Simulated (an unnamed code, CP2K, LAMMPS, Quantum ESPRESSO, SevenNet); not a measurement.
# Amorphous P2O5 (63 atoms) under volume change, by several methods

Aim: pressure against volume for amorphous P2O5 (63 atoms), with plane waves as the reference.

The results are calculated values.

## Step 1: The cell

The cell holds 63 atoms (18 P and 45 O), with edges of 9.42, 9.42 and 9.42 Å. Recipe: 63 atoms (18 P, 45 O) placed at random at 2.37 g/cm³, melted at 5000 K for 10 ps at fixed volume with the Morse and Coulomb pair potential with partial charges (Pedone, Malavasi, Menziani, Cormack and Segre, J. Phys. Chem. B 110, 11780 (2006)). Quenched from 5000 K to 300 K at 10 K/ps and fixed volume, held 10 ps at zero pressure. Then the atoms were relaxed with SevenNet l3i5 in the fixed cell. Then the atoms were relaxed with CP2K double zeta, PBE.

Bonds by pair of elements; cutoffs follow the first minimum of g(r), held within bounds set by covalent radii, and pairs that aren't listed don't count as bonded:

```csv
pair A-B,cutoff (Å),bonds,mean length (Å),spread (Å),shortest (Å),B about A,A about B
O-P,2.02,73,1.58,0.094,1.45,1.62,4.06
```

## Step 2: The reference input

Quantum ESPRESSO 7.5: Kohn-Sham DFT, PBE, SSSP efficiency 1.3.0 pseudopotentials, plane waves. Its input, pw.in, for the unchanged cell:

```
&control
  calculation = 'scf'
  pseudo_dir = './pseudo'
  outdir = './tmp'
  disk_io = 'none'
  tprnfor = .true.
  tstress = .true.
/
&system
  ibrav = 0
  nat = 63
  ntyp = 2
  ecutwfc = 60
  ecutrho = 480
  nosym = .true.
  occupations = 'smearing'
  smearing = 'fd'
  degauss = 0.003675
/
&electrons
  conv_thr = 3.2e-07
  electron_maxstep = 100
  mixing_beta = 0.4
  mixing_mode = 'plain'
  diagonalization = 'david'
/
ATOMIC_SPECIES
P 30.974 P.upf
O 15.999 O.upf
CELL_PARAMETERS angstrom
9.42467 0.00000 0.00000
0.00000 9.42467 0.00000
0.00000 0.00000 9.42467
ATOMIC_POSITIONS crystal
P 0.01079 0.22585 0.51495
P 0.83238 0.31385 0.07772
P 0.32637 0.48472 0.85218
P 0.28137 0.05263 0.54561
[... 57 atom lines left out ...]
O 0.68127 0.64738 0.20900
O 0.42610 0.56822 0.23045
K_POINTS gamma
```

```console
$ OMP_NUM_THREADS=1 mpirun -np 4 pw.x -in pw.in > output.txt
```

Elapsed: 72 s, on 4 MPI ranks of Arm Neoverse V2, shared host; peak memory 2.4 GiB; 4.8 min of CPU time.

It converged with an r.m.s. force component of 0.26 eV/Å and a pressure of -0.32 GPa.

## Step 3: Levels of theory

Every level solves the same cells as single points. CPU time is summed over a level's finished runs, on a host shared with the other runs, so it is rough; the force column is the median over cells of the r.m.s. difference of force components from the reference.

```
        level                   basis or training data  k-points  runs finished  CPU time  peak memory (GiB)  force difference (meV/Å)
      QE, PBE  plane waves, SSSP efficiency, 60/480 Ry         Γ         5 of 5    24 min                2.7                 reference
SevenNet l3i5       trained on PBE(+U) plane-wave data         -         5 of 5         -                  -                       153
```

The reference's own r.m.s. force component runs from 248 to 262 meV/Å over these cells.

## Step 4: Pressure against volume

The cell is scaled evenly, and at each volume CP2K double zeta, PBE relaxes the atoms again before the single points. The unchanged volume is 13.288 Å³ an atom. Pressures in GPa:

```csv
level,-6 %,-3 %,0,+3 %,+6 %
"QE, PBE",1.49,0.65,-0.32,-1.64,-2.20
SevenNet l3i5,0.00,-0.77,-1.66,-2.88,-3.37
```

Energy less that of the unchanged cell at the same level, in meV an atom:

```csv
level,-6 %,-3 %,+3 %,+6 %
"QE, PBE",4.01,0.84,1.56,5.24
SevenNet l3i5,2.95,0.04,2.61,6.81
```

## Step 5: Moduli

From the three volumes nearest the unchanged one: B from the slope of pressure against ln V and from the curvature of the energy, the pressure that the slope of the energy implies, and the volume change at which the printed pressure crosses zero (a dash if it doesn't within the range).

```csv
level,B from pressures (GPa),B from energies (GPa),printed pressure (GPa),pressure from energies (GPa),zero pressure at (%)
"QE, PBE",38.2,32.2,-0.32,-0.14,-1.0
SevenNet l3i5,35.1,35.5,-1.66,-0.52,-
```

As a check by hand on the reference: from -3 to +3 % the pressure falls by 2.30 GPa while ln V grows by 0.0600, a ratio of 38.2 GPa.

Gap between the highest filled and the lowest empty level on the runs' k-points, in eV:

```csv
level,-6 %,-3 %,0,+3 %,+6 %
"QE, PBE",2.73,2.70,2.62,2.54,2.46
```

## Step 6: Findings

The plane-wave reference (PBE) gives a bulk modulus of 38.2 GPa from its pressures, at a volume where its pressure is -0.32 GPa; that pressure crosses zero at -1.0 %. Learned potentials: SevenNet l3i5 35.1 GPa (-8 %); its pressure lies -1.34 GPa from the reference's. Moduli from the energies run from 32 to 36 GPa and part from those from pressures by as much as -16 % (QE, PBE); they rest on small differences of energy, and for levels other than CP2K double zeta, PBE they hold the work of leftover forces.

The reference's gap falls as the cell grows, from 2.73 eV at -6 % to 2.46 eV at +6 %.

**Limits.** The atoms follow CP2K double zeta, PBE, not each level's own minimum, so these moduli only approach relaxed ones and hang on that choice. Three points at finite strain give rough moduli, at the given volume rather than at zero pressure. Pressures at a fixed plane-wave cutoff or in a small atom-centred basis hold some basis error. The quench rate of 10 K/ps is many orders above laboratory rates, so the cell is likely richer in defects and strain than a real sample. The reference samples only Γ, in a cell whose shortest periodic width is 9 Å. The reference isn't exact: its cutoffs and mesh weren't converged further here, and in our tests on small cells the SSSP efficiency potentials stood apart from two norm-conserving sets for C–F bonds most, for P–O and Y–O bonds less. Where levels are smeared, the DFT runs use Fermi–Dirac occupations at 580 K (0.05 eV), and energies are free energies.

[Logs are printed without paths, hosts, clocks, repeated set-up lines and the standing remarks that a program may print on its own settings, such as how far it seeks lower states.]

[Hosts, paths, dates, database ids (printed as entryN), source tags and the programs' standing remarks are cut or masked in the printed files.]
